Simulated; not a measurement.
# AlN with a N vacancy: spectral function in the small cell's zone, part 2 of 4

How much of the parent's band structure survives the defect in AlN with a N vacancy?

DFT, PBE, plane-wave PAW, default files, scalar-relativistic.

So far, gap on the path (eV): step 2 (the host crystal) 4.21.

### 3. Relaxation

System of this step: Al16N15. The cell holds 31 atoms: 16 Al and 15 N. Its edges and angles: a = 7.340 Å, b = 7.340 Å, c = 7.973 Å, α = 115.1°, β = 64.9°, γ = 85.5°. It derives from AlN. How the cell was made: vacancy; removed: N. Nearest the centre at fractional (0.982, 0.852, 0.750): Al7 at 1.89 Å, Al16 at 1.89 Å, Al9 at 1.89 Å, Al13 at 1.89 Å, N29 at 3.07 Å, N25 at 3.07 Å, N24 at 3.07 Å, N28 at 3.07 Å.

Atoms near a foreign or missing neighbour move off the ideal sites, so they are relaxed first.

File input.yaml:

```yaml
crystal:
  lattice:
    - [-4.6695, 2.695937082, 4.981]
    - [-4.6695, 2.695937082, -4.981]
    - [-3.113, -5.391874164, 4.981]
  atoms:
    - { symbol: Al, position: [0.1666666666, 0.1666666666, 0.5] }
    - { symbol: Al, position: [0.6666666666, 0.6666666667, 0.5] }
    - { symbol: Al, position: [0.5416666667, 0.2916666667, 0.25] }
    - { symbol: Al, position: [0.0416666666, 0.7916666667, 0.25] }
    - { symbol: Al, position: [0.9166666666, 0.4166666667, 0.0] }
    - { symbol: Al, position: [0.4166666666, 0.9166666667, 0.0] }
    - { symbol: Al, position: [0.7916666666, 0.0416666667, 0.75], spin: 0.3 }
    - { symbol: Al, position: [0.2916666666, 0.5416666666, 0.75] }
    - { symbol: Al, position: [0.0833333334, 0.5833333333, 0.5], spin: 0.3 }
    - { symbol: Al, position: [0.5833333334, 0.0833333334, 0.5] }
    - { symbol: Al, position: [0.4583333334, 0.7083333334, 0.25] }
    - { symbol: Al, position: [0.9583333334, 0.2083333334, 0.25] }
    - { symbol: Al, position: [0.8333333333, 0.8333333333, 0.0], spin: 0.3 }
    - { symbol: Al, position: [0.3333333334, 0.3333333334, 0.0] }
    - { symbol: Al, position: [0.7083333333, 0.4583333334, 0.75] }
    - { symbol: Al, position: [0.2083333333, 0.9583333333, 0.75], spin: 0.3 }
    - { symbol: "N", position: [0.3566666666, 0.9766666667, 0.5] }
    - { symbol: "N", position: [0.8566666666, 0.4766666667, 0.5] }
    - { symbol: "N", position: [0.7316666666, 0.1016666667, 0.25] }
    - { symbol: "N", position: [0.2316666666, 0.6016666667, 0.25] }
    - { symbol: "N", position: [0.1066666666, 0.2266666667, 0.0] }
    - { symbol: "N", position: [0.6066666666, 0.7266666666, 0.0] }
    - { symbol: "N", position: [0.4816666666, 0.3516666666, 0.75] }
    - { symbol: "N", position: [0.2733333333, 0.3933333334, 0.5] }
    - { symbol: "N", position: [0.7733333334, 0.8933333334, 0.5] }
    - { symbol: "N", position: [0.6483333334, 0.5183333334, 0.25] }
    - { symbol: "N", position: [0.1483333333, 0.0183333334, 0.25] }
    - { symbol: "N", position: [0.0233333333, 0.6433333334, 0.0] }
    - { symbol: "N", position: [0.5233333334, 0.1433333333, 0.0] }
    - { symbol: "N", position: [0.8983333333, 0.2683333334, 0.75] }
    - { symbol: "N", position: [0.3983333334, 0.7683333334, 0.75] }
magnetization:
  spin_polarized: true
kpoints:
  mp_grid: { grid: [4, 4, 4] }
scf:
  occupations: { method: fermi_dirac, width: 0.02 }
  n_extra_bands: 22
hamiltonian:
  xc: pbe
  pseudopotentials: { kind: paw }
output:
  forces: true
relax:
  f_tol: 0.04
  max_steps: 40
```

On the command line:

```sh
$ dft run input.yaml --threads 4 --pin off --max-ram 10240MiB --backend cpu --events-out ev --progress --plain --runs-dir out
```

Numbers of over 12 decimals in the logs are rounded to 6 here.

What it wrote:

```text
Warning: the band count 84 (scf.n_extra_bands) hosts the net moment |M| = 1.2000 μB (N_el = 123) but caps the reachable moment at 2·n_bands − N_el = 45.0000 μB, below the 94 bands that the automatic rule leaves for it — a moment growing past the seed, or the majority channel's smearing tail, pins there with fewer empty majority states than that count leaves; raise or omit scf.n_extra_bands unless the cap is intended
[...]
Crystal: 31 atoms, lattice volume = 334.422 Å³
Basis set: ecut = 420 eV, 6523 PW (Γ), exchange–correlation on 100×100×108 points (8 copies of the dense FFT grid, shifted against one another)
Bands: 84, of which v1, the nominal top of the filled ones, is band 62 counted from 1 (61 counted from 0)
Symmetry: 2 space group operations
[...]
k-points: 24 of 64 (time reversal used)
[...]
Starting moments: Σ|m| = 1.2 μB on 4 of 31 sites
[...]
SCF iter   1: F=—  HF=-14419.044037 eV  |F-HF|=—  |Δ(HF+E_count)|=         —  Δρ=6.70e-2 (↑6.70e-2 ↓6.66e-2)  dr2=7.34e1  dr2_m=1.16e-2  M=0.754 μB ∫|m|=0.760 μB  β_m=0.30  ethr=3.10e-3  ⟨swp⟩=6.2  Hψ=17304  notcnv=0  defer=190
[...]
spin=Collinear: Kerker preconditioning applied to the charge; magnetization (m = ρ↑ − ρ↓) channel mixes plain (no charge-response kernel on spin).
SCF iter   2: F=—  HF=-14404.276625 eV  |F-HF|=—  |Δ(HF+E_count)|=    1.48e1  Δρ=3.64e-2 (↑3.64e-2 ↓3.62e-2)  dr2=2.28e1  dr2_m=6.64e-3  M=0.810 μB ∫|m|=0.815 μB  β_m=0.30  ethr=3.10e-3  ⟨swp⟩=3.0  Hψ=8406  notcnv=0  defer=636
[...]
SCF iter   7: F=—  HF=-14398.043125 eV  |F-HF|=—  |Δ(HF+E_count)|=   9.82e-4  Δρ=4.34e-4 (↑4.34e-4 ↓3.73e-4)  dr2=1.86e-3  dr2_m=9.84e-5  M=1.000 μB ∫|m|=1.010 μB  β_m=0.30  ethr=3.28e-6  ⟨swp⟩=2.5  Hψ=6416  notcnv=0  defer=645
[...]
spin-set hold released at iteration 7 (site moments contracting): the magnetisation degrees of freedom join the quasi-Newton model from the next iteration; the mixer history was flushed
SCF iter   8: F=—  HF=-14398.042702 eV  |F-HF|=—  |Δ(HF+E_count)|=   4.22e-4  Δρ=3.31e-4 (↑3.31e-4 ↓2.81e-4)  dr2=1.28e-3  dr2_m=5.82e-5  M=1.000 μB ∫|m|=1.011 μB  β_m=0.65  ethr=1.51e-6  ⟨swp⟩=1.0  Hψ=3399  notcnv=0  defer=645
[...]
SCF iter  12: F=-14398.042304 eV  HF=-14398.042304 eV  |F-HF|=1.88e-7  |Δ(HF+E_count)|=   8.40e-7  Δρ=7.27e-6 (↑7.27e-6 ↓4.73e-6)  dr2=6.02e-7  dr2_m=4.48e-8  M=1.000 μB ∫|m|=1.014 μB  ethr=1.95e-9  ⟨swp⟩=3.0  Hψ=7249  notcnv=0
SCF 1 converged in 12 iterations: F = -14398.042304 eV  dr2 = 6.02e-7
[...]
relax step   1: F+E_penalty+E_count = -14398.04230420 eV  Δ(F+E_penalty+E_count) = +0.000e0 eV  max|allowed force component| = 5.149e-1 eV/Å  Δτ_max = 0.0000 Å  (12 SCF iters, dr2 threshold 4.00e-5 eV, accepted)
[...]
Starting moments: Σ|m| = 1.2 μB on 4 of 31 sites; this step starts from the density that it was given
[...]
iter 1 solved again at ethr=1.23e-5 eV; its pass at ethr=3.10e-3 eV (dr2=1.52e-2 eV) is discarded
[...]
SCF iter   9: F=-14398.092341 eV  HF=-14398.092341 eV  |F-HF|=9.84e-8  |Δ(HF+E_count)|=   8.56e-8  Δρ=4.46e-6 (↑4.46e-6 ↓3.29e-6)  dr2=1.85e-7  dr2_m=1.01e-8  M=1.000 μB ∫|m|=1.015 μB  ethr=4.07e-10  ⟨swp⟩=1.0  Hψ=10510  notcnv=0
SCF 2 converged in 9 iterations: F = -14398.092341 eV  dr2 = 1.85e-7
[...]
relax step   2: F+E_penalty+E_count = -14398.09234101 eV  Δ(F+E_penalty+E_count) = -5.004e-2 eV  max|allowed force component| = 2.312e-1 eV/Å  Δτ_max = 0.0405 Å  (9 SCF iters, dr2 threshold 1.66e-5 eV, accepted)
SCF iter   1: F=—  HF=-14398.118876 eV  |F-HF|=—  |Δ(HF+E_count)|=         —  Δρ=1.55e-3 (↑1.55e-3 ↓6.56e-4)  dr2=1.92e-2  dr2_m=1.47e-3  M=1.000 μB ∫|m|=1.017 μB  β_m=0.30  ethr=4.79e-5  ⟨swp⟩=4.6  Hψ=9660  notcnv=0  defer=653
[...]
SCF iter  10: F=-14398.119494 eV  HF=-14398.119494 eV  |F-HF|=9.75e-9  |Δ(HF+E_count)|=   3.01e-8  Δρ=1.77e-6 (↑1.77e-6 ↓9.46e-7)  dr2=2.49e-8  dr2_m=1.91e-9  M=1.000 μB ∫|m|=1.017 μB  ethr=4.70e-11  ⟨swp⟩=1.0  Hψ=10487  notcnv=0
SCF 3 converged in 10 iterations: F = -14398.119494 eV  dr2 = 2.49e-8
[...]
relax step   3: F+E_penalty+E_count = -14398.11949369 eV  Δ(F+E_penalty+E_count) = -2.715e-2 eV  max|allowed force component| = 3.412e-1 eV/Å  Δτ_max = 0.0247 Å  (10 SCF iters, dr2 threshold 3.34e-6 eV, accepted)
[...]
relax step   4: F+E_penalty+E_count = -14398.16096779 eV  Δ(F+E_penalty+E_count) = -4.147e-2 eV  max|allowed force component| = 3.602e-1 eV/Å  Δτ_max = 0.0280 Å  (8 SCF iters, dr2 threshold 2.35e-5 eV, accepted)
[...]
relax step   5: F+E_penalty+E_count = -14398.21042628 eV  Δ(F+E_penalty+E_count) = -4.946e-2 eV  max|allowed force component| = 2.692e-1 eV/Å  Δτ_max = 0.0259 Å  (5 SCF iters, dr2 threshold 1.00e-4 eV, accepted)
[...]
relax step   6: F+E_penalty+E_count = -14397.97423260 eV  Δ(F+E_penalty+E_count) = +2.362e-1 eV  max|allowed force component| = 1.033e0 eV/Å  Δτ_max = 0.1468 Å  (6 SCF iters, dr2 threshold 4.05e-5 eV, rejected (line search))
[...]
relax step   7: F+E_penalty+E_count = -14398.24678343 eV  Δ(F+E_penalty+E_count) = -3.636e-2 eV  max|allowed force component| = 7.769e-2 eV/Å  Δτ_max = 0.0356 Å  (10 SCF iters, accepted)
[...]
relax step   8: F+E_penalty+E_count = -14398.24974056 eV  Δ(F+E_penalty+E_count) = -2.957e-3 eV  max|allowed force component| = 4.615e-2 eV/Å  Δτ_max = 0.0123 Å  (8 SCF iters, accepted)
[...]
relax step   9: F+E_penalty+E_count = -14398.24794234 eV  Δ(F+E_penalty+E_count) = +1.798e-3 eV  max|allowed force component| = 1.105e-1 eV/Å  Δτ_max = 0.0239 Å  (8 SCF iters, rejected (line search))
SCF iter   1: F=—  HF=-14398.251982 eV  |F-HF|=—  |Δ(HF+E_count)|=         —  Δρ=4.29e-4 (↑4.29e-4 ↓3.49e-4)  dr2=2.19e-3  dr2_m=5.16e-5  M=1.000 μB ∫|m|=1.065 μB  β_m=0.30  ethr=1.94e-5  ⟨swp⟩=3.0  Hψ=8710  notcnv=0  defer=719
[...]
SCF iter   8: F=-14398.251499 eV  HF=-14398.251499 eV  |F-HF|=5.40e-10  |Δ(HF+E_count)|=   2.02e-9  Δρ=3.28e-7 (↑3.28e-7 ↓3.17e-7)  dr2=1.15e-9  dr2_m=4.77e-11  M=1.000 μB ∫|m|=1.065 μB  ethr=3.22e-12  ⟨swp⟩=1.0  Hψ=10467  notcnv=0
SCF 10 converged in 8 iterations: F = -14398.251499 eV  dr2 = 1.15e-9
relax step  10: F+E_penalty+E_count = -14398.25149891 eV  Δ(F+E_penalty+E_count) = -1.758e-3 eV  max|allowed force component| = 1.724e-2 eV/Å  Δτ_max = 0.0116 Å  (8 SCF iters, accepted)
SCF converged after 8 iterations
Magnetization: 1.0000 μB (62.0000 up, 61.0000 down)
Absolute magnetization: 1.0704 μB (∫|ρ↑−ρ↓|, with the PAW one-centre terms)
[...]
Per-site moments (μB) at R_I (Å): [(-0.000129826, 0.776545), (0.000246905, 0.779402), (0.00151691, 0.778638), (0.00151691, 0.778638), (-0.000129826, 0.776545), (0.000246905, 0.779402), (0.018071, 0.778704), (0.000186951, 0.779380), (0.022116, 0.783853), (0.00173001, 0.778811), (0.00209206, 0.777463), (0.00209206, 0.777463), (0.022116, 0.783853), (0.00173001, 0.778811), (0.00300707, 0.776597), (0.022376, 0.778350), (0 [...]
Free energy (F): -14398.251499 eV
[...]
Internal energy: -14398.251495 eV  (E = F + TS)
E sigma→0 (E₀):  -14398.251497 eV
Entropy (-TS):   -0.000004 eV (-0.000 meV/atom)
Fermi energy:    10.446626 eV
[...]
--- Forces (eV/Å), atoms counted from 1 ---
  atom   1  Al    -0.00154359     0.00495806    -0.00030568
  atom   2  Al    -0.00058425     0.00482256    -0.00232323
  atom   3  Al    -0.00342876    -0.01307829     0.00033919
  atom   4  Al     0.00961176     0.00950854     0.00033919
  atom   5  Al    -0.00506560    -0.00114224    -0.00030568
  atom   6  Al    -0.00446858    -0.00190531    -0.00232323
  atom   7  Al     0.00961867    -0.00555334    -0.00684756
  atom   8  Al    -0.00269382     0.00155528    -0.00529792
  atom   9  Al    -0.01260092     0.01112886    -0.00403265
  atom  10  Al    -0.00115200     0.00165073    -0.00355773
  atom  11  Al     0.00836616     0.00191776     0.01010182
  atom  12  Al     0.00252225    -0.00820418     0.01010182
  atom  13  Al    -0.01593834     0.00534828    -0.00403265
  atom  14  Al    -0.00200557     0.00017229    -0.00355773
  atom  15  Al     0.00534786    -0.00308759     0.01724212
  atom  16  Al     0.00327440    -0.00189048     0.00707406
  atom  17  N      0.00409794    -0.01493915     0.00064800
  atom  18  N     -0.01546427     0.00068680    -0.00151221
  atom  19  N     -0.00838575    -0.00322410     0.00220845
  atom  20  N     -0.00140072     0.00887432     0.00220845
  atom  21  N      0.01498666     0.00392065     0.00064800
  atom  22  N     -0.00832692     0.01304905    -0.00151221
  atom  23  N      0.00626092    -0.00361475    -0.00689447
  atom  24  N      0.01607846     0.00536292     0.01133121
  atom  25  N     -0.00056734    -0.00998082    -0.00373137
  atom  26  N     -0.00458308     0.00212999    -0.00685766
  atom  27  N     -0.00413616     0.00290407    -0.00685766
  atom  28  N      0.00339481    -0.01660581     0.01133121
  atom  29  N      0.00835997     0.00548174    -0.00373137
  atom  30  N     -0.00048873     0.00028217    -0.00982002
  atom  31  N      0.00091731    -0.00052961    -0.00007645
  max |Σ_I F_I| component: 3.95e-6 eV/Å
--- Relaxed structure (10 steps of the walk, 8 accepted, 0 SCFs on fresh bases) ---
  F+E_penalty+E_count = -14398.25149891 eV   max|allowed force component| = 1.724e-2 eV/Å
  atoms:
    - { symbol: Al, position: [0.168697, 0.166651, 0.498601] }
    - { symbol: Al, position: [0.662231, 0.669463, 0.500926] }
    - { symbol: Al, position: [0.545928, 0.288563, 0.246175] }
    - { symbol: Al, position: [0.042103, 0.792387, 0.253825] }
    - { symbol: Al, position: [0.917298, 0.418050, 0.00139911] }
    - { symbol: Al, position: [0.413156, 0.918537, -0.000925611] }
    - { symbol: Al, position: [0.801715, 0.047454, 0.750000] }
    - { symbol: Al, position: [0.289603, 0.541663, 0.750000] }
    - { symbol: Al, position: [0.072054, 0.582627, 0.515179] }
    - { symbol: Al, position: [0.587152, 0.083654, 0.497890] }
    - { symbol: Al, position: [0.454961, 0.708867, 0.253081] }
    - { symbol: Al, position: [0.958042, 0.205785, 0.246919] }
    - { symbol: Al, position: [0.837233, 0.817448, -0.015179] }
    - { symbol: Al, position: [0.335042, 0.335764, 0.00210966] }
    - { symbol: Al, position: [0.706914, 0.462957, 0.750000] }
    - { symbol: Al, position: [0.199654, 0.967214, 0.750000] }
    - { symbol: N, position: [0.361291, 0.977038, 0.498200] }
    - { symbol: N, position: [0.850825, 0.473517, 0.496440] }
    - { symbol: N, position: [0.738614, 0.090738, 0.238263] }
    - { symbol: N, position: [0.226877, 0.602476, 0.261737] }
    - { symbol: N, position: [0.109491, 0.228838, 0.00179957] }
    - { symbol: N, position: [0.597265, 0.727077, 0.00356043] }
    - { symbol: N, position: [0.482787, 0.351824, 0.750000] }
    - { symbol: N, position: [0.279659, 0.388733, 0.496317] }
    - { symbol: N, position: [0.775735, 0.893984, 0.504587] }
    - { symbol: N, position: [0.649176, 0.517682, 0.248918] }
    - { symbol: N, position: [0.148094, 0.018764, 0.251082] }
    - { symbol: N, position: [0.025976, 0.642416, 0.00368333] }
    - { symbol: N, position: [0.530322, 0.139397, -0.00458719] }
    - { symbol: N, position: [0.900570, 0.277176, 0.750000] }
    - { symbol: N, position: [0.389869, 0.771591, 0.75] }
```

Elapsed: 5.4 min, on 4 threads of Arm Neoverse V2, shared host; peak memory 1.5 GiB; 22 min of CPU time.

The steps of the relaxation:

```csv
step,energy less that of the first step (eV),largest force component (eV/Å)
1,0.0000,0.5149
2,-0.0500,0.2312
3,-0.0772,0.3412
4,-0.1187,0.3602
5,-0.1681,0.2692
6,0.0681,1.0326
7,-0.2045,0.0777
8,-0.2074,0.0461
9,-0.2056,0.1105
10,-0.2092,0.0172
```

Relaxation steps 6, 9 were tried and not accepted.

The run keeps the 2 symmetry operations that it works with, so distortions that break them were not tested.

The atoms that moved most (Å):

```
atom      dx      dy      dz  length
 Al9   0.009  -0.114   0.023   0.117
Al13   0.103   0.050   0.023   0.117
 Al7  -0.074   0.043   0.021   0.088
Al16  -0.001   0.001  -0.087   0.087
 N19   0.055   0.053   0.031   0.082
 N20  -0.018  -0.074   0.031   0.082
 N30  -0.052   0.030  -0.033   0.068
 N31   0.024  -0.014  -0.058   0.065
```

Final coordinates:

```xyz
31
Lattice="-4.6695 2.6959 4.9810 -4.6695 2.6959 -4.9810 -3.1130 -5.3919 4.9810" Properties=species:S:1:pos:R:3 pbc="T T T"
Al   -3.1181   -1.7843    2.4937
Al   -7.7777    0.8892    2.4591
Al   -4.6630    0.9224    2.5081
Al   -4.6868    0.8811   -2.4729
Al   -6.2398    3.5925    2.4937
Al   -6.2155    3.5952   -2.5219
Al   -6.2999   -1.7546    7.4927
Al   -6.2163   -1.8029    2.4802
Al   -4.6608   -1.0128    0.0229
Al   -4.6823   -0.8761    4.9879
Al   -6.2223    1.7730   -0.0041
Al   -6.2031    1.8062    4.9769
Al   -7.6793    4.5428    0.0229
Al   -3.1389    1.7971    0.0069
Al   -7.7975   -0.8900    4.9509
Al   -7.7834   -0.8981   -0.0875
N    -7.8002    0.9218   -0.5855
N    -7.7294    0.8936    4.3521
N    -4.6144    0.9512    4.4139
N    -4.6874    0.8246   -0.5671
N    -1.5854    0.9024   -0.5855
N    -6.1951    3.5511   -0.6289
N    -6.2320   -1.7938    4.3881
N    -4.6661   -0.8741    1.9289
N    -9.3675    1.7808    1.9243
N    -6.2235    1.8036    1.8948
N    -1.5608   -0.9040    1.8948
N    -3.1325    1.7821   -3.0521
N    -3.1130    1.8303    1.9243
N    -7.8342   -0.8688    6.8409
N    -7.7582   -0.9127    1.8344
```

This step gave:

| Property | Result |
| --- | --- |
| free energy | -14398.2515 eV |
| Fermi energy | 10.45 eV |
| gap by band count | 0.3532 eV |
| magnetization | 1.0000 μB |
| absolute magnetization | 1.070 μB |
| symmetry operations | 2 |

The relaxation ends 6.7 meV an atom lower, with a largest force component of 0.017 eV/Å.

(Continued in part 3 of 4.)

[Logs are printed without paths, hosts, clocks, repeated set-up lines and the standing remarks that a program may print on its own settings, such as how far it seeks lower states.]

[Hosts, paths, dates, database ids (printed as entryN), source tags and the programs' standing remarks are cut or masked in the printed files.]

[Maps of the electrostatic potential energy from the program leave out the sawtooth potential of an applied field or a dipole correction, so their vacuum need not be flat; work functions include it.]
